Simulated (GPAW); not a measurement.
# Li2O (Fm-3m): the O K absorption edge, part 3 of 3

How does the O K edge of Li2O (Fm-3m) move when the bonds are compressed or stretched?

GPAW 26.7.0; X-ray absorption from dipole matrix elements to empty bands, plane-wave PAW PBE.

So far. Step 4 (Spectrum with FCH, O atom 1): The hole costs E(hole) − E(ground) = 533.95 eV, and the lowest empty level of the hole cell on the spectrum's mesh lies at 6.44 eV, which puts the zero at 540.39 eV. One term is added: -8.91 eV, since the hole is spin-paired here and a spin-polarised one costs that much less in the free atom (computed apart). The photon energy is then 531.48 eV. The functional and the charged cell's background leave an error of a few eV in such absolute values.

**8. Spectrum with FCH, O atom 1**

Shorter bonds are expected to push antibonding states and scattering resonances up, and longer ones down; the cell is scaled to test that.

Changed against the first core-hole run: volume scale from 1 to 1.03.

File xas.py:

```python
import numpy as np
from ase import Atoms
from ase.parallel import parprint, paropen
from gpaw import GPAW, PW, FermiDirac, Mixer, MixerDif, setup_paths
from gpaw.test import gen
setup_paths.insert(0, '.')
gen('O', name='fch1s', xcname='PBE', corehole=(1, 0, 1), write_xml=True)
from gpaw.mpi import world
world.barrier()

atoms = Atoms('O6Li12',
    cell=[[-2.32782327, -2.32782327, -4.65564653],
     [-2.32782327, -2.32782327, 4.65564653],
     [-2.32782327, 4.65564653, 2.32782327]],
    scaled_positions=[[0, 0, 0],
     [0.66666667, 0, 0.33333333],
     [0.5, 0.5, 0],
     [0.33333333, 0, 0.66666667],
     [0.16666667, 0.5, 0.33333333],
     [0.83333333, 0.5, 0.66666667],
     [0.875, 0.625, 0],
     [0.54166667, 0.625, 0.33333333],
     [0.375, 0.125, 0],
     [0.20833333, 0.625, 0.66666667],
     [0.04166667, 0.125, 0.33333333],
     [0.70833333, 0.125, 0.66666667],
     [0.625, 0.875, 0],
     [0.29166667, 0.875, 0.33333333],
     [0.125, 0.375, 0],
     [0.95833333, 0.875, 0.66666667],
     [0.79166667, 0.375, 0.33333333],
     [0.45833333, 0.375, 0.66666667]],
    pbc=True)
atoms.calc = calc = GPAW(legacy_gpaw=True, mode=PW(500), xc='PBE', setups={0: 'fch1s'},
    kpts={'size': (3, 3, 3), 'gamma': True}, occupations=FermiDirac(0.02),
    charge=0, mixer=Mixer(0.1, 5, 50), maxiter=150,
    convergence={'density': 0.0001}, txt='scf.txt')
energy = atoms.get_potential_energy() + calc.get_reference_energy()
ef = calc.get_fermi_level()
out = dict(energy=energy, fermi=ef, forces=atoms.get_forces().tolist())
parprint(f'all-electron energy {energy:.4f} eV, Fermi level {ef:.4f} eV')
ev = np.array([[calc.get_eigenvalues(k, s) for k in range(len(calc.get_ibz_k_points()))] for s in range(calc.get_number_of_spins())])
out['homo'], out['lumo'], out['counts'] = ev[ev < ef].max(), ev[ev > ef].min(), sorted(set((ev < ef).sum((0, 2)).tolist()))
out['filled'] = (ev[:, 0] < ef).sum(1).tolist()

from ase.units import Ha
from gpaw.xas import dipole_matrix_elements
nb = int(calc.get_number_of_electrons() / 2) + 93
top, nb = nb, nb + 8 + nb // 12
nscf = calc.fixed_density(kpts={'size': (4, 4, 4), 'gamma': True}, nbands=nb,
    convergence={'bands': top, 'eigenstates': 1e-5}, maxiter=60, txt='nscf.txt')
cell = atoms.cell.array
ops = [cell.T @ U.T @ np.linalg.inv(cell.T) for U in nscf.wfs.kd.symmetry.op_scc]
filled = [24]  # bands filled in the ground state, by spin
E = np.arange(-6, 34, 0.1)
fwhm = np.interp(E, [4, 25], [0.9, 3.5])
Y, X, zero, highest = 0, 0, 1e9, 1e9
for spin in range(nscf.get_number_of_spins()):
    wfs = nscf.wfs
    A = dipole_matrix_elements(wfs.setups[0])
    eps = np.zeros((wfs.kd.nibzkpts, nb))
    d = np.zeros((3, A.shape[1], wfs.kd.nibzkpts, nb), complex)
    for kpt in wfs.kpt_u:
        if kpt.s == spin and 0 in kpt.P_ani:
            eps[kpt.k] = kpt.eps_n * Ha
            d[:, :, kpt.k] = (kpt.weight * wfs.nspins / 2) ** 0.5 * np.inner(A, kpt.P_ani[0])
    world.sum(eps)
    world.sum(d)
    T = np.einsum('amkn,bmkn->abkn', d, d.conj()).real
    T = sum(np.einsum('ai,ijkn,bj->abkn', R, T, R) for R in ops) / len(ops)
    empty = np.ones_like(eps, bool) & (np.arange(nb) >= filled[spin])
    zero, highest = min(zero, eps[empty].min()), min(highest, eps[:, top - 1].min())
    lines = [(eps, T, empty)] if spin == 0 else lines + [(eps, T, empty)]
for eps, T, empty in lines:
    f = np.einsum('aakn->akn', T).reshape(3, -1)
    x = eps.ravel() - zero
    w = np.interp(x, E, fwhm) / 2.35482
    g = np.exp(-0.5 * ((E[:, None] - x) / w) ** 2) / (w * (2 * np.pi) ** 0.5)
    Y = Y + (f * empty.ravel()) @ g.T
    X = X + (f * ~empty.ravel()) @ g.T
out.update(E=E.round(2).tolist(), xas=Y.tolist(), xes=X.tolist(), zero=zero, valid=highest - zero, nk=len(eps), nb=nb)
for i in range(0, len(E), 10):
    parprint(f'{E[i]:7.2f}', *(f'{v:10.3e}' for v in Y[:, i]))
import json
with paropen('out.json', 'w') as f:
    json.dump(out, f)
```

On the command line:

```console
> OMP_NUM_THREADS=1 mpirun -n 2 gpaw python xas.py
```

Numbers of over 12 decimals in the logs are rounded to 6 here.

The log of the run:

```text
Input parameters:
  convergence: {density: 0.0001}
  kpts: {gamma: True,
         size: (3, 3, 3)}
  maxiter: 150
  mixer: {backend: pulay,
          beta: 0.1,
          method: separate,
          nmaxold: 5,
          weight: 50}
  mode: {ecut: 500.0,
         name: pw}
  occupations: {fixmagmom: False,
                name: fermi-dirac,
                width: 0.02}
  setups: {0: fch1s}
  xc: PBE

Initialize ...

[...]
*p    :    -0.062351
*d    :     0.000000
--------------------------------

Diagonalizing with gridspacing h=0.050

state   all-electron     PAW
-------------------------------
2s:      -1.608483    -1.609927
2p:      -1.062351    -1.068630
*d:                   -0.061610
*f:                   -0.013338
-------------------------------
all-electron energy -14228.5116 eV, Fermi level 2.7163 eV
[...]
32.00  3.788e-05  3.788e-05  3.827e-05
  33.00  3.732e-05  3.731e-05  3.779e-05
[key lines of the parts left out:]
Converged after 19 iterations.
Dipole moment: (0.000000, 0.000000, -0.000000) |e|*Ang
Free energy:   -104.742874
Fermi level: 2.71629
```

It took 3 min on 2 MPI ranks of Arm Neoverse V2, shared host; peak memory 0.52 GiB.

| E (eV) | first run | this run |
| --- | --- | --- |
| -2.0 | 0.00 | 0.00 |
| -1.0 | 0.00 | 0.00 |
| 0.0 | 0.05 | 0.05 |
| 1.0 | 0.71 | 0.74 |
| 2.0 | 2.36 | 2.35 |
| 3.0 | 1.52 | 1.44 |
| 4.0 | 0.20 | 0.18 |
| 5.0 | 0.44 | 0.58 |
| 6.0 | 1.95 | 2.10 |
| 7.0 | 3.43 | 3.51 |
| 8.0 | 2.50 | 2.25 |
| 9.0 | 1.06 | 0.87 |
| 10.0 | 0.38 | 0.26 |
| 11.0 | 0.16 | 0.17 |
| 12.0 | 0.28 | 0.32 |
| 13.0 | 0.43 | 0.45 |
| 14.0 | 0.43 | 0.41 |
| 15.0 | 0.37 | 0.39 |
| 16.0 | 0.51 | 0.60 |
| 17.0 | 0.83 | 0.90 |
| 18.0 | 0.96 | 0.94 |
| 19.0 | 0.93 | 0.95 |
| 20.0 | 1.09 | 1.17 |
| 21.0 | 1.26 | 1.24 |
| 22.0 | 1.08 | 0.93 |
| 23.0 | 0.71 | 0.58 |
| 24.0 | 0.47 | 0.42 |
| 25.0 | 0.41 | 0.41 |
| 26.0 | 0.43 | 0.45 |
| 27.0 | 0.48 | 0.50 |
| 28.0 | 0.52 | 0.54 |
| 29.0 | 0.56 | 0.57 |
| 30.0 | 0.57 | 0.58 |

Against the first run the r.m.s. difference is 8 %. The highest intensity below 16 eV goes from 7.2 eV (3.52) to 7.1 eV (3.54).

The photon energy of the zero moves by -0.12 eV.

**9. Supercell without a hole, the energy reference**

The cell changes for the next run, so it gets a reference energy of its own.

The cell differs from the one that the last finished run ended in (a 5.702 → 5.757 Å, b 5.702 → 5.757 Å, c 5.702 → 5.757 Å).

File scf.py:

```python
import numpy as np
from ase import Atoms
from ase.parallel import parprint, paropen
from gpaw import GPAW, PW, FermiDirac, Mixer, MixerDif, setup_paths
from gpaw.test import gen
setup_paths.insert(0, '.')
gen('O', name='nch1s', xcname='PBE', corehole=(1, 0, 0), write_xml=True)
from gpaw.mpi import world
world.barrier()

atoms = Atoms('O6Li12',
    cell=[[-2.35020756, -2.35020756, -4.70041511],
     [-2.35020756, -2.35020756, 4.70041511],
     [-2.35020756, 4.70041511, 2.35020756]],
    scaled_positions=[[0, 0, 0],
     [0.66666667, 0, 0.33333333],
     [0.5, 0.5, 0],
     [0.33333333, 0, 0.66666667],
     [0.16666667, 0.5, 0.33333333],
     [0.83333333, 0.5, 0.66666667],
     [0.875, 0.625, 0],
     [0.54166667, 0.625, 0.33333333],
     [0.375, 0.125, 0],
     [0.20833333, 0.625, 0.66666667],
     [0.04166667, 0.125, 0.33333333],
     [0.70833333, 0.125, 0.66666667],
     [0.625, 0.875, 0],
     [0.29166667, 0.875, 0.33333333],
     [0.125, 0.375, 0],
     [0.95833333, 0.875, 0.66666667],
     [0.79166667, 0.375, 0.33333333],
     [0.45833333, 0.375, 0.66666667]],
    pbc=True)
atoms.calc = calc = GPAW(legacy_gpaw=True, mode=PW(500), xc='PBE', setups={0: 'nch1s'},
    kpts={'size': (3, 3, 3), 'gamma': True}, occupations=FermiDirac(0.02),
    charge=0, mixer=Mixer(0.1, 5, 50), maxiter=150,
    convergence={'density': 0.0001}, txt='scf.txt')
energy = atoms.get_potential_energy() + calc.get_reference_energy()
ef = calc.get_fermi_level()
out = dict(energy=energy, fermi=ef, forces=atoms.get_forces().tolist())
parprint(f'all-electron energy {energy:.4f} eV, Fermi level {ef:.4f} eV')
ev = np.array([[calc.get_eigenvalues(k, s) for k in range(len(calc.get_ibz_k_points()))] for s in range(calc.get_number_of_spins())])
out['homo'], out['lumo'], out['counts'] = ev[ev < ef].max(), ev[ev > ef].min(), sorted(set((ev < ef).sum((0, 2)).tolist()))
out['filled'] = (ev[:, 0] < ef).sum(1).tolist()
import json
with paropen('out.json', 'w') as f:
    json.dump(out, f)
```

On the command line:

```console
> OMP_NUM_THREADS=1 mpirun -n 2 gpaw python scf.py
```

The log of the run:

```text
Input parameters:
  convergence: {density: 0.0001}
  kpts: {gamma: True,
         size: (3, 3, 3)}
  maxiter: 150
  mixer: {backend: pulay,
          beta: 0.1,
          method: separate,
          nmaxold: 5,
          weight: 50}
  mode: {ecut: 500.0,
         name: pw}
  occupations: {fixmagmom: False,
                name: fermi-dirac,
                width: 0.02}
  setups: {0: nch1s}
  xc: PBE

Initialize ...

[...]
--------------------------------
2s(2) :    -0.880545     1.081993
*s    :     0.119455
2p(4) :    -0.331818     0.878848
*p    :     0.668182
*d    :     0.000000
--------------------------------

Diagonalizing with gridspacing h=0.050

state   all-electron     PAW
-------------------------------
2s:      -0.880545    -0.881653
2p:      -0.331818    -0.335594
*d:                    0.049820
*f:                    0.077145
-------------------------------
all-electron energy -14762.6584 eV, Fermi level 2.1421 eV
[key lines of the parts left out:]
Converged after 12 iterations.
Dipole moment: (-0.000000, 0.000000, -0.000000) |e|*Ang
Free energy:    -84.090604
Fermi level: 2.14211
```

Elapsed: 19 s, on 2 MPI ranks; peak memory 0.28 GiB; 38 s of CPU time.

Reference energy: -14762.658 eV with the cores included.

**10. Spectrum with FCH, O atom 1**

Shorter bonds are expected to push antibonding states and scattering resonances up, and longer ones down; the cell is scaled to test that.

Changed against the first core-hole run: volume scale from 1 to 1.06.

xas.py: that of step 8 with these lines changed.

```diff
@@ -11,5 +11,5 @@
 atoms = Atoms('O6Li12',
-    cell=[[-2.32782327, -2.32782327, -4.65564653],
-     [-2.32782327, -2.32782327, 4.65564653],
-     [-2.32782327, 4.65564653, 2.32782327]],
+    cell=[[-2.35020756, -2.35020756, -4.70041511],
+     [-2.35020756, -2.35020756, 4.70041511],
+     [-2.35020756, 4.70041511, 2.35020756]],
     scaled_positions=[[0, 0, 0],
@@ -47,3 +47,3 @@
 from gpaw.xas import dipole_matrix_elements
-nb = int(calc.get_number_of_electrons() / 2) + 93
+nb = int(calc.get_number_of_electrons() / 2) + 96
 top, nb = nb, nb + 8 + nb // 12
```

On the command line:

```console
> OMP_NUM_THREADS=1 mpirun -n 2 gpaw python xas.py
```

The log of the run:

```text
Input parameters:
  convergence: {density: 0.0001}
  kpts: {gamma: True,
         size: (3, 3, 3)}
  maxiter: 150
  mixer: {backend: pulay,
          beta: 0.1,
          method: separate,
          nmaxold: 5,
          weight: 50}
  mode: {ecut: 500.0,
         name: pw}
  occupations: {fixmagmom: False,
                name: fermi-dirac,
                width: 0.02}
  setups: {0: fch1s}
  xc: PBE

Initialize ...

[...]
*p    :    -0.062351
*d    :     0.000000
--------------------------------

Diagonalizing with gridspacing h=0.050

state   all-electron     PAW
-------------------------------
2s:      -1.608483    -1.609927
2p:      -1.062351    -1.068630
*d:                   -0.061610
*f:                   -0.013338
-------------------------------
all-electron energy -14228.4007 eV, Fermi level 2.4919 eV
[...]
32.00  3.780e-05  3.780e-05  3.829e-05
  33.00  3.838e-05  3.839e-05  3.863e-05
[key lines of the parts left out:]
Converged after 19 iterations.
Dipole moment: (-0.000000, 0.000000, -0.000000) |e|*Ang
Free energy:   -104.632024
Fermi level: 2.49189
```

Run time: 3.4 min. Hardware: 2 MPI ranks; peak memory 0.53 GiB.

| E (eV) | first run | this run |
| --- | --- | --- |
| -2.0 | 0.00 | 0.00 |
| -1.0 | 0.00 | 0.00 |
| 0.0 | 0.05 | 0.04 |
| 1.0 | 0.71 | 0.66 |
| 2.0 | 2.36 | 2.33 |
| 3.0 | 1.52 | 1.50 |
| 4.0 | 0.20 | 0.20 |
| 5.0 | 0.44 | 0.64 |
| 6.0 | 1.95 | 2.11 |
| 7.0 | 3.43 | 3.53 |
| 8.0 | 2.50 | 2.16 |
| 9.0 | 1.06 | 0.77 |
| 10.0 | 0.38 | 0.21 |
| 11.0 | 0.16 | 0.18 |
| 12.0 | 0.28 | 0.35 |
| 13.0 | 0.43 | 0.45 |
| 14.0 | 0.43 | 0.40 |
| 15.0 | 0.37 | 0.41 |
| 16.0 | 0.51 | 0.67 |
| 17.0 | 0.83 | 0.92 |
| 18.0 | 0.96 | 0.92 |
| 19.0 | 0.93 | 0.99 |
| 20.0 | 1.09 | 1.23 |
| 21.0 | 1.26 | 1.18 |
| 22.0 | 1.08 | 0.81 |
| 23.0 | 0.71 | 0.51 |
| 24.0 | 0.47 | 0.41 |
| 25.0 | 0.41 | 0.42 |
| 26.0 | 0.43 | 0.47 |
| 27.0 | 0.48 | 0.52 |
| 28.0 | 0.52 | 0.55 |
| 29.0 | 0.56 | 0.57 |
| 30.0 | 0.57 | 0.58 |

The scaled spectrum changes by 11 % r.m.s. The highest intensity below 16 eV goes from 7.2 eV (3.52) to 7.1 eV (3.55).

The photon energy of the zero moves by -0.31 eV.

**11. The volumes side by side**

| volume | nearest distance (Å) | shift of the zero (eV) | maximum 1 (eV above own zero) | maximum 2 (eV above own zero) | maximum 3 (eV above own zero) | maximum 4 (eV above own zero) |
| --- | --- | --- | --- | --- | --- | --- |
| 0.94 | 1.955 | +0.12 | 2.1 | 7.5 | 14.1 | 22.0 |
| 1 | 1.996 | +0.00 | 2.0 | 7.2 | 13.5 | 21.1 |
| 1.03 | 2.016 | -0.12 | 2.0 | 7.1 | 13.2 | 20.7 |
| 1.06 | 2.035 | -0.31 | 2.1 | 7.1 | 13.1 | 20.4 |

The curves, each shifted by its zero's change so that they share one photon-energy axis, counted from the zero at V × 1:

| E (eV) | V × 0.94 | V × 1 | V × 1.03 | V × 1.06 |
| --- | --- | --- | --- | --- |
| -2.0 | 0.00 | 0.00 | 0.00 | 0.00 |
| -1.0 | 0.00 | 0.00 | 0.00 | 0.00 |
| 0.0 | 0.02 | 0.05 | 0.08 | 0.13 |
| 1.0 | 0.41 | 0.71 | 0.92 | 1.17 |
| 2.0 | 2.21 | 2.36 | 2.33 | 2.28 |
| 3.0 | 1.91 | 1.52 | 1.24 | 0.96 |
| 4.0 | 0.45 | 0.20 | 0.14 | 0.15 |
| 5.0 | 0.12 | 0.44 | 0.73 | 1.08 |
| 6.0 | 1.10 | 1.95 | 2.27 | 2.58 |
| 7.0 | 2.88 | 3.43 | 3.53 | 3.44 |
| 8.0 | 3.27 | 2.50 | 2.03 | 1.59 |
| 9.0 | 1.76 | 1.06 | 0.78 | 0.53 |
| 10.0 | 0.86 | 0.38 | 0.23 | 0.16 |
| 11.0 | 0.32 | 0.16 | 0.18 | 0.23 |
| 12.0 | 0.19 | 0.28 | 0.34 | 0.40 |
| 13.0 | 0.33 | 0.43 | 0.45 | 0.45 |
| 14.0 | 0.45 | 0.43 | 0.40 | 0.38 |
| 15.0 | 0.41 | 0.37 | 0.40 | 0.47 |
| 16.0 | 0.36 | 0.51 | 0.64 | 0.77 |
| 17.0 | 0.54 | 0.83 | 0.91 | 0.94 |
| 18.0 | 0.87 | 0.96 | 0.93 | 0.91 |
| 19.0 | 0.99 | 0.93 | 0.97 | 1.06 |
| 20.0 | 0.96 | 1.09 | 1.20 | 1.26 |
| 21.0 | 1.09 | 1.26 | 1.22 | 1.08 |
| 22.0 | 1.26 | 1.08 | 0.89 | 0.70 |
| 23.0 | 1.11 | 0.71 | 0.55 | 0.46 |
| 24.0 | 0.76 | 0.47 | 0.42 | 0.41 |
| 25.0 | 0.50 | 0.41 | 0.41 | 0.43 |
| 26.0 | 0.42 | 0.43 | 0.45 | 0.48 |
| 27.0 | 0.42 | 0.48 | 0.50 | 0.53 |
| 28.0 | 0.46 | 0.52 | 0.54 | 0.56 |
| 29.0 | 0.51 | 0.56 | 0.57 | 0.58 |

**12. Summary of results**

| Item | Value |
| --- | --- |
| absorber and edge | O K, atom 1 of the ground-state input (counted from 1) |
| surroundings | 8 Li at 2.00 Å (cubic, site symmetry m-3m) |
| highest intensity below 16 eV | 7.2 eV above the zero, height 3.52 |
| photon energy of the zero, with the added terms | 531.5 eV (raw 540.4 eV; uncertain by a few eV) |

In words: From V × 0.94 to V × 1.06 the nearest distance grows by 0.080 Å and the zero moves by -0.43 eV. Above their own zero, the maxima move from 2.1 to 2.1 eV, from 7.5 to 7.1 eV, from 14.1 to 13.1 eV and from 22.0 to 20.4 eV. The one highest in energy moves most, in the direction that the rule ΔE·R² ≈ constant for scattering resonances gives. The O K edge of atom 1, with 8 Li at 2.00 Å (cubic, site symmetry m-3m), has its highest intensity of the first 16 eV at 7.2 eV above the zero, near 539 eV in photon energy (uncertain by a few eV), 3.5 times the mean level of the first 20 eV (Gaussian full width 0.9 eV up to 4 eV, rising linearly to 3.5 eV at 25 eV). The holes are only 5.6 Å apart, so the shape is probably not converged with cell size; no larger cell was run here. The mesh is coarse (0.34 Å⁻¹ between points), so small maxima may be mesh ripples. Lifetime broadening is put in by hand, and intensities beyond about 20 eV depend on it and on the partial waves; weight that the partial waves miss at high energy is lost. The structure is a published determination, not relaxed.

[Banner, clock and machine lines of the logs are left out without a mark of their own.]

[Logs are printed without paths, hosts, clocks, repeated set-up lines and the standing remarks that a program may print on its own settings, such as how far it seeks lower states.]

[Hosts, paths, dates, database ids (printed as entryN), source tags and the programs' standing remarks are cut or masked in the printed files.]

[Lists of maxima count a maximum above −3 eV only where it reaches 4 % of the highest in the window and stands out from its surroundings by 2 % of it (1.5 % where it reaches 55 %); shoulders and weaker maxima are passed over, and of the rest the first, up to two pre-edge ones and the few strongest are named.]
